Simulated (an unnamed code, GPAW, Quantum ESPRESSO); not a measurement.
# Bands by layer and vacuum level of the (010) face of P (16-atom slab), part 5 of 9

Aim: the bands that angle-resolved photoemission would see on the (010) face of P (16-atom slab), and the vacuum level.

What experiments report for this system:
- Relaxation, buckling: height difference between P1 and P2 top surface atoms: 0.05 Å (photoelectron diffraction; cleaved commercial single crystal in vacuum; uncertainty equals the value, consistent with zero; only subtle R-factor improvement, several local minima). “Surface Structure Determination of Black Phosphorus Using Photoelectron Diffraction”, 2015, arxiv:1511.02668.

unnamed code, Quantum ESPRESSO 7.5 and GPAW 26.7.0; DFT, PBEsol, plane-wave PAW, default files, scalar-relativistic (the session's first sound run).

So far, work function, upper face (eV): step 3 (relaxing the atoms, PBEsol) 4.46; step 4 (bands by layer, PBEsol) 4.42; step 6 (Quantum ESPRESSO: planar potential) 4.42.

## (7) Projected DOS and spectra

Level of this step: DFT, PBEsol, plane waves, ultrasoft GBRV pseudopotentials, scalar-relativistic (Quantum ESPRESSO).

projwfc.x splits the states by atom and shell, which the spectra need, since each shell has its own cross section.

The input, projwfc.in:

```
&projwfc
  prefix = 'pes'
  outdir = './tmp'
  filpdos = 'pes'
  ngauss = 0
  degauss = 0.00882
  DeltaE = 0.05
  Emin = -26.24
  Emax = 15.76
/
```

Launch:

```sh
OMP_NUM_THREADS=1 mpirun -n 8 projwfc.x -in projwfc.in > projwfc.out
```

Log:

```text
[banner, memory and clock lines left out]
Program PROJWFC v.7.5 starts

          URL

     ./tmp/pes.save/

     IMPORTANT: XC functional enforced from input :
     Exchange-correlation= PBESOL
                           (   1   4  10   8   0   0   0)
     Any further DFT definition will be discarded
     Please, verify this is what you really want

     negative rho (up, down):  2.453E-04 0.000E+00

     Gaussian broadening (read from input): ngauss,degauss=   0    0.008820

     Calling projwave ....
     one sub-group per band group will be used

     linear algebra parallelized on   4 procs

  Problem Sizes
  natomwfc =           64
  nx       =           32
  nbnd     =           57
  nkstot   =           20
  npwx     =         1850
  nkb      =          288

     Atomic states used for projection
     (read from pseudopotential files):

     state #   1: atom   1 (P  ), wfc  1 (l=0 m= 1)
     state #   2: atom   1 (P  ), wfc  2 (l=1 m= 1)
     state #   3: atom   1 (P  ), wfc  2 (l=1 m= 2)
     state #   4: atom   1 (P  ), wfc  2 (l=1 m= 3)
     state #   5: atom   2 (P  ), wfc  1 (l=0 m= 1)
     state #   6: atom   2 (P  ), wfc  2 (l=1 m= 1)
     state #   7: atom   2 (P  ), wfc  2 (l=1 m= 2)
     state #   8: atom   2 (P  ), wfc  2 (l=1 m= 3)
     state #   9: atom   3 (P  ), wfc  1 (l=0 m= 1)
     state #  10: atom   3 (P  ), wfc  2 (l=1 m= 1)
     state #  11: atom   3 (P  ), wfc  2 (l=1 m= 2)
     state #  12: atom   3 (P  ), wfc  2 (l=1 m= 3)
     state #  13: atom   4 (P  ), wfc  1 (l=0 m= 1)
     state #  14: atom   4 (P  ), wfc  2 (l=1 m= 1)
     state #  15: atom   4 (P  ), wfc  2 (l=1 m= 2)
     state #  16: atom   4 (P  ), wfc  2 (l=1 m= 3)
[...]
state #  57: atom  15 (P  ), wfc  1 (l=0 m= 1)
     state #  58: atom  15 (P  ), wfc  2 (l=1 m= 1)
     state #  59: atom  15 (P  ), wfc  2 (l=1 m= 2)
     state #  60: atom  15 (P  ), wfc  2 (l=1 m= 3)
     state #  61: atom  16 (P  ), wfc  1 (l=0 m= 1)
     state #  62: atom  16 (P  ), wfc  2 (l=1 m= 1)
     state #  63: atom  16 (P  ), wfc  2 (l=1 m= 2)
     state #  64: atom  16 (P  ), wfc  2 (l=1 m= 3)

 k =   0.0000000000  0.0000000000  0.0000000000
==== e(   1) =   -12.16473 eV ====
     psi = 0.095*[#  25]+0.095*[#  29]+0.095*[#  33]+0.095*[#  37]+0.090*[#  17]
          +0.090*[#  21]+0.090*[#  41]+0.090*[#  45]+0.026*[#   9]+0.026*[#  13]
          +0.026*[#  49]+0.026*[#  53]+0.019*[#   1]+0.019*[#   5]+0.019*[#  57]
          +0.019*[#  61]+0.007*[#  18]+0.007*[#  22]+0.007*[#  42]+0.007*[#  46]
          +0.004*[#  26]+0.004*[#  30]+0.004*[#  34]+0.004*[#  38]+0.003*[#   2]
          +0.003*[#   6]+0.003*[#  58]+0.003*[#  62]+0.002*[#  28]+0.002*[#  32]
          +0.002*[#  36]+0.002*[#  40]+0.002*[#  20]+0.002*[#  24]+0.002*[#  44]
          +0.002*[#  48]
    |psi|^2 = 0.998
==== e(   2) =   -12.09237 eV ====
     psi = 0.064*[#   9]+0.064*[#  13]+0.064*[#  49]+0.064*[#  53]+0.061*[#  17]
          +0.061*[#  21]+0.061*[#  41]+0.061*[#  45]+0.053*[#   1]+0.053*[#   5]
          +0.053*[#  57]+0.053*[#  61]+0.045*[#  25]+0.045*[#  29]+0.045*[#  33]
          +0.045*[#  37]+0.011*[#  26]+0.011*[#  30]+0.011*[#  34]+0.011*[#  38]
          +0.007*[#   2]+0.007*[#   6]+0.007*[#  58]+0.007*[#  62]+0.002*[#  10]
          +0.002*[#  14]+0.002*[#  50]+0.002*[#  54]+0.002*[#  18]+0.002*[#  22]
          +0.002*[#  42]+0.002*[#  46]+0.001*[#  12]+0.001*[#  16]+0.001*[#  20]
          +0.001*[#  24]+0.001*[#  44]+0.001*[#  48]+0.001*[#  52]+0.001*[#  56]
          +0.001*[#   4]+0.001*[#   8]+0.001*[#  28]+0.001*[#  32]+0.001*[#  36]
          +0.001*[#  40]+0.001*[#  60]+0.001*[#  64]
    |psi|^2 = 0.998
==== e(   3) =   -11.98482 eV ====
     psi = 0.089*[#   1]+0.089*[#   5]+0.089*[#  57]+0.089*[#  61]+0.085*[#   9]
          +0.085*[#  13]+0.085*[#  49]+0.085*[#  53]+0.025*[#  25]+0.025*[#  29]
          +0.025*[#  33]+0.025*[#  37]+0.015*[#  17]+0.015*[#  21]+0.015*[#  41]
[...]
+0.002*[#  64]
    |psi|^2 = 0.998
==== e(   4) =   -11.93920 eV ====
     psi = 0.055*[#   1]+0.055*[#   5]+0.055*[#  57]+0.055*[#  61]+0.053*[#  25]
[...]
+0.001*[#  16]+0.001*[#  52]+0.001*[#  56]
    |psi|^2 = 0.998
==== e(   5) =    -9.66960 eV ====
     psi = 0.074*[#  17]+0.074*[#  21]+0.074*[#  41]+0.074*[#  45]+0.071*[#  25]
[...]
+0.001*[#   6]+0.001*[#  58]+0.001*[#  62]
    |psi|^2 = 0.995
==== e(   6) =    -9.49549 eV ====
     psi = 0.062*[#   1]+0.062*[#   5]+0.062*[#  57]+0.062*[#  61]+0.052*[#   9]
[...]
+0.004*[#   2]+0.004*[#   6]+0.004*[#  58]+0.004*[#  62]
    |psi|^2 = 0.994
==== e(   7) =    -9.25603 eV ====
     psi = 0.078*[#   9]+0.078*[#  13]+0.078*[#  49]+0.078*[#  53]+0.075*[#   1]
[...]
+0.003*[#  28]+0.003*[#  32]+0.003*[#  36]+0.003*[#  40]
    |psi|^2 = 0.993
==== e(   8) =    -9.14197 eV ====
     psi = 0.060*[#  17]+0.060*[#  21]+0.060*[#  25]+0.060*[#  29]+0.060*[#  33]
[...]
+0.002*[#  26]+0.002*[#  30]+0.002*[#  34]+0.002*[#  38]
    |psi|^2 = 0.993
==== e(   9) =    -5.85573 eV ====
     psi = 0.073*[#  25]+0.073*[#  29]+0.073*[#  33]+0.073*[#  37]+0.072*[#  17]
[...]
+0.001*[#  14]+0.001*[#  50]+0.001*[#  54]
    |psi|^2 = 0.992
==== e(  10) =    -5.80963 eV ====
     psi = 0.051*[#  17]+0.051*[#  21]+0.051*[#  41]+0.051*[#  45]+0.044*[#  25]
[...]
+0.005*[#  14]+0.005*[#  50]+0.005*[#  54]
    |psi|^2 = 0.992
==== e(  11) =    -5.74334 eV ====
     psi = 0.071*[#   9]+0.071*[#  13]+0.071*[#  49]+0.071*[#  53]+0.071*[#   1]
[...]
+0.002*[#  30]+0.002*[#  34]+0.002*[#  38]
    |psi|^2 = 0.993
==== e(  12) =    -5.72272 eV ====
     psi = 0.047*[#   1]+0.047*[#   5]+0.047*[#  57]+0.047*[#  61]+0.046*[#   9]
[...]
+0.008*[#  30]+0.008*[#  34]+0.008*[#  38]
    |psi|^2 = 0.993
==== e(  13) =    -3.28879 eV ====
     psi = 0.090*[#  26]+0.090*[#  30]+0.090*[#  34]+0.090*[#  38]+0.075*[#  18]
[...]
|psi|^2 = 0.987
==== e(  14) =    -3.05744 eV ====
     psi = 0.076*[#  10]+0.076*[#  14]+0.076*[#  50]+0.076*[#  54]+0.066*[#  18]
[...]
+0.001*[#  53]
    |psi|^2 = 0.984
==== e(  15) =    -2.69144 eV ====
     psi = 0.058*[#   2]+0.058*[#   6]+0.058*[#  10]+0.058*[#  14]+0.058*[#  50]
[...]
|psi|^2 = 0.982
==== e(  16) =    -2.35328 eV ====
     psi = 0.060*[#   2]+0.060*[#   6]+0.060*[#  58]+0.060*[#  62]+0.045*[#  12]
[...]
+0.002*[#   8]+0.002*[#  60]+0.002*[#  64]
    |psi|^2 = 0.979
[...]
+0.001*[#  54]
[...]
+0.001*[#   6]+0.001*[#  58]+0.001*[#  62]
[...]
+0.001*[#  53]
[...]
+0.001*[#  30]+0.001*[#  34]+0.001*[#  38]
[...]
+0.004*[#  20]+0.004*[#  24]+0.004*[#  44]+0.004*[#  48]
[...]
+0.002*[#  14]+0.002*[#  50]+0.002*[#  54]
[...]
+0.017*[#  63]
[...]
+0.051*[#  63]
[...]
+0.015*[#  47]
[...]
+0.056*[#  47]
[...]
+0.020*[#  55]
[...]
+0.049*[#  47]
[...]
+0.004*[#  61]
[...]
+0.019*[#  39]
[...]
+0.053*[#  63]
[...]
+0.001*[#  10]+0.001*[#  14]+0.001*[#  50]+0.001*[#  54]
[...]
+0.002*[#  25]+0.002*[#  29]+0.002*[#  33]+0.002*[#  37]
[...]
+0.001*[#   9]+0.001*[#  13]+0.001*[#  49]+0.001*[#  53]
[...]
+0.003*[#   1]+0.003*[#   5]+0.003*[#  57]+0.003*[#  61]
[...]
+0.006*[#   8]+0.006*[#  60]+0.006*[#  64]
[...]
+0.004*[#  12]+0.004*[#  16]+0.004*[#  52]+0.004*[#  56]
[...]
+0.002*[#  10]+0.002*[#  14]+0.002*[#  50]+0.002*[#  54]
[...]
+0.001*[#  30]+0.001*[#  34]+0.001*[#  38]
[...]
+0.001*[#  52]+0.001*[#  56]+0.001*[#  58]+0.001*[#  62]
[...]
+0.001*[#  53]
[...]
+0.002*[#  17]+0.002*[#  21]+0.002*[#  41]+0.002*[#  45]
[...]
+0.003*[#  14]+0.003*[#  50]+0.003*[#  54]
[...]
+0.001*[#   9]+0.001*[#  13]+0.001*[#  49]+0.001*[#  53]
[...]
+0.007*[#  57]+0.007*[#  61]
[...]
+0.018*[#  63]
[...]
+0.001*[#  56]+0.001*[#  58]+0.001*[#  62]
[...]
k =   0.0000000000  0.1262149963  0.0000000000
[...]
+0.001*[#   4]+0.001*[#   8]+0.001*[#  60]+0.001*[#  64]
[...]
+0.002*[#  22]+0.002*[#  42]+0.002*[#  46]
[...]
+0.003*[#   2]+0.003*[#   6]+0.003*[#  58]+0.003*[#  62]
[...]
+0.003*[#  34]+0.003*[#  38]+0.004*[#  50]+0.004*[#  54]
[...]
+0.007*[#  34]+0.007*[#  38]
[...]
+0.001*[#  41]+0.001*[#  45]
[...]
k =   0.0000000000  0.2524299926  0.0000000000
[...]
+0.001*[#  22]+0.001*[#  42]+0.001*[#  46]
[...]
+0.004*[#  14]+0.004*[#  50]+0.004*[#  54]
[...]
+0.004*[#   6]+0.004*[#  58]+0.004*[#  62]
[...]
+0.006*[#  30]+0.006*[#  34]+0.006*[#  38]
[...]
+0.004*[#  22]+0.004*[#  42]+0.004*[#  46]
[...]
+0.011*[#  14]+0.011*[#  50]+0.011*[#  54]
[...]
+0.002*[#  13]+0.002*[#  49]+0.002*[#  53]
[...]
+0.011*[#  47]
[...]
+0.001*[#  21]+0.001*[#  41]+0.001*[#  45]
[...]
+0.044*[#  47]
[...]
+0.030*[#  5
[... cut ...]
[#  28]+0.010*[#  32]+0.010*[#  36]
[...]
+0.002*[#  54]
[...]
+0.002*[#  54]
[...]
+0.002*[#  40]
[...]
+0.002*[#  40]
[...]
+0.001*[#  54]
[...]
+0.001*[#  54]
[...]
+0.004*[#  26]+0.004*[#  30]+0.004*[#  34]+0.004*[#  38]
    |psi|^2 = 0.986
==== e(  21) =    -2.08123 eV ====
     psi = 0.041*[#  12]+0.041*[#  16]+0.041*[#  52]+0.041*[#  56]+0.039*[#  11]
[...]
+0.001*[#  18]+0.001*[#  22]+0.001*[#  42]+0.001*[#  46]
    |psi|^2 = 0.986
==== e(  22) =    -2.08123 eV ====
     psi = 0.041*[#  12]+0.041*[#  16]+0.041*[#  52]+0.041*[#  56]+0.039*[#  11]
[...]
+0.001*[#  18]+0.001*[#  22]+0.001*[#  42]+0.001*[#  46]
    |psi|^2 = 0.986
==== e(  23) =    -1.93187 eV ====
     psi = 0.030*[#  20]+0.030*[#  24]+0.030*[#  44]+0.030*[#  48]+0.029*[#  19]
[...]
+0.004*[#  10]+0.004*[#  14]+0.004*[#  50]+0.004*[#  54]
    |psi|^2 = 0.987
==== e(  24) =    -1.93187 eV ====
     psi = 0.030*[#  20]+0.030*[#  24]+0.030*[#  44]+0.030*[#  48]+0.029*[#  19]
[...]
+0.004*[#  10]+0.004*[#  14]+0.004*[#  50]+0.004*[#  54]
    |psi|^2 = 0.987
==== e(  25) =    -1.47652 eV ====
     psi = 0.036*[#  28]+0.036*[#  32]+0.036*[#  36]+0.036*[#  40]+0.032*[#  20]
[...]
+0.002*[#  51]+0.002*[#  55]+0.002*[#  58]+0.002*[#  62]
    |psi|^2 = 0.986
==== e(  26) =    -1.47652 eV ====
     psi = 0.036*[#  28]+0.036*[#  32]+0.036*[#  36]+0.036*[#  40]+0.032*[#  20]
[...]
+0.002*[#  51]+0.002*[#  55]+0.002*[#  58]+0.002*[#  62]
    |psi|^2 = 0.986
==== e(  27) =    -1.27102 eV ====
     psi = 0.035*[#   4]+0.035*[#   8]+0.035*[#  60]+0.035*[#  64]+0.026*[#  10]
[...]
+0.011*[#   2]+0.011*[#   6]+0.011*[#  58]+0.011*[#  62]+0.010*[#  25]
          +0.010*[#  29]+0.010*[#  33]+0.010*[#  37]+0.009*[#  11]+0.009*[#  15]
          +0.009*[#  17]+0.009*[#  21]+0.009*[#  41]+0.009*[#  45]+0.009*[#  51]
          +0.009*[#  55]+0.005*[#  19]+0.005*[#  23]+0.005*[#  43]+0.005*[#  47]
          +0.004*[#  26]+0.004*[#  30]+0.004*[#  34]+0.004*[#  38]
    |psi|^2 = 0.984
==== e(  28) =    -1.27102 eV ====
     psi = 0.035*[#   4]+0.035*[#   8]+0.035*[#  60]+0.035*[#  64]+0.026*[#  10]
          +0.026*[#  14]+0.026*[#  50]+0.026*[#  54]+0.024*[#  28]+0.024*[#  32]
          +0.024*[#  36]+0.024*[#  40]+0.021*[#  12]+0.021*[#  16]+0.021*[#  52]
          +0.021*[#  56]+0.019*[#   3]+0.019*[#   7]+0.019*[#  18]+0.019*[#  22]
          +0.019*[#  42]+0.019*[#  46]+0.019*[#  59]+0.019*[#  63]+0.015*[#   1]
          +0.015*[#   5]+0.015*[#
```

Numbers from this step:

```
share of occupied states in no projected shell : 0.0155 of the occupied states in the window
```

The DOS has structure finer than the step of the table below, so its rows give means over 0.5 eV, whole bins alone (the curve runs from -16.2 to 1.96 eV). Peaks (eV: height): total -9.74: 8.99, -5.74: 12.1, -4.04: 12.7, -3.54: 10.8, -2.44: 9.88, -1.84: 12.5, 1.36: 10.6; P 3p -6.34: 7.39, -5.74: 11.0, -4.04: 11.0, -3.54: 9.67, -2.44: 8.25, -1.84: 10.4, 1.36: 7.72; P 3s -15.04: 3.64, -14.44: 3.47, -13.64: 4.34, -13.04: 6.52, -12.44: 4.81, -10.34: 5.33, -9.74: 5.58.

DOS against E, zero at the top of the filled bands on the mesh; means over each step; values in states/eV/cell:

```
E (eV)  total   P 3p   P 3s
 -15.5   2.74  0.501   2.23
 -15.0   3.63  0.889   2.73
 -14.5   3.31  0.886   2.42
 -14.0   3.81   1.09   2.71
 -13.5   4.04   1.06   2.96
 -13.0   6.60   1.77   4.80
 -12.5   5.08   1.29   3.77
 -12.0   1.67  0.470   1.19
 -11.5   1.35  0.453  0.891
 -11.0   1.33  0.494  0.825
 -10.5   4.52   1.78   2.70
 -10.0   6.86   2.65   4.15
  -9.5   5.08   2.02   3.01
  -9.0   3.56   1.49   2.03
  -8.5   2.95   1.35   1.57
  -8.0   1.97  0.971  0.973
  -7.5  0.996  0.511  0.474
  -7.0   4.15   3.02   1.08
  -6.5   6.10   5.47  0.544
  -6.0   7.49   6.86  0.501
  -5.5   10.4   8.80   1.45
  -5.0   6.64   5.53  0.992
  -4.5   6.68   5.57  0.988
  -4.0   11.0   9.60   1.22
  -3.5   9.43   8.41  0.810
  -3.0   6.79   5.90  0.705
  -2.5   8.95   7.54   1.12
  -2.0   9.94   8.24   1.44
  -1.5   7.85   6.53   1.10
  -1.0   3.44   2.90  0.425
  -0.5  0.905  0.767  0.107
   0.0   1.00  0.815  0.119
   0.5   5.04   3.63  0.799
   1.0   7.89   5.55   1.20
   1.5   9.36   6.85   1.20
```

(Part 5 of 9 ends here.)

[Logs are printed without paths, hosts, clocks, repeated set-up lines and the standing remarks that a program may print on its own settings, such as how far it seeks lower states.]

[Hosts, paths, dates, database ids (printed as entryN), source tags and the programs' standing remarks are cut or masked in the printed files.]

[Maps of the electrostatic potential energy from the unnamed code leave out the sawtooth potential of an applied field or a dipole correction, so their vacuum need not be flat; work functions include it.]
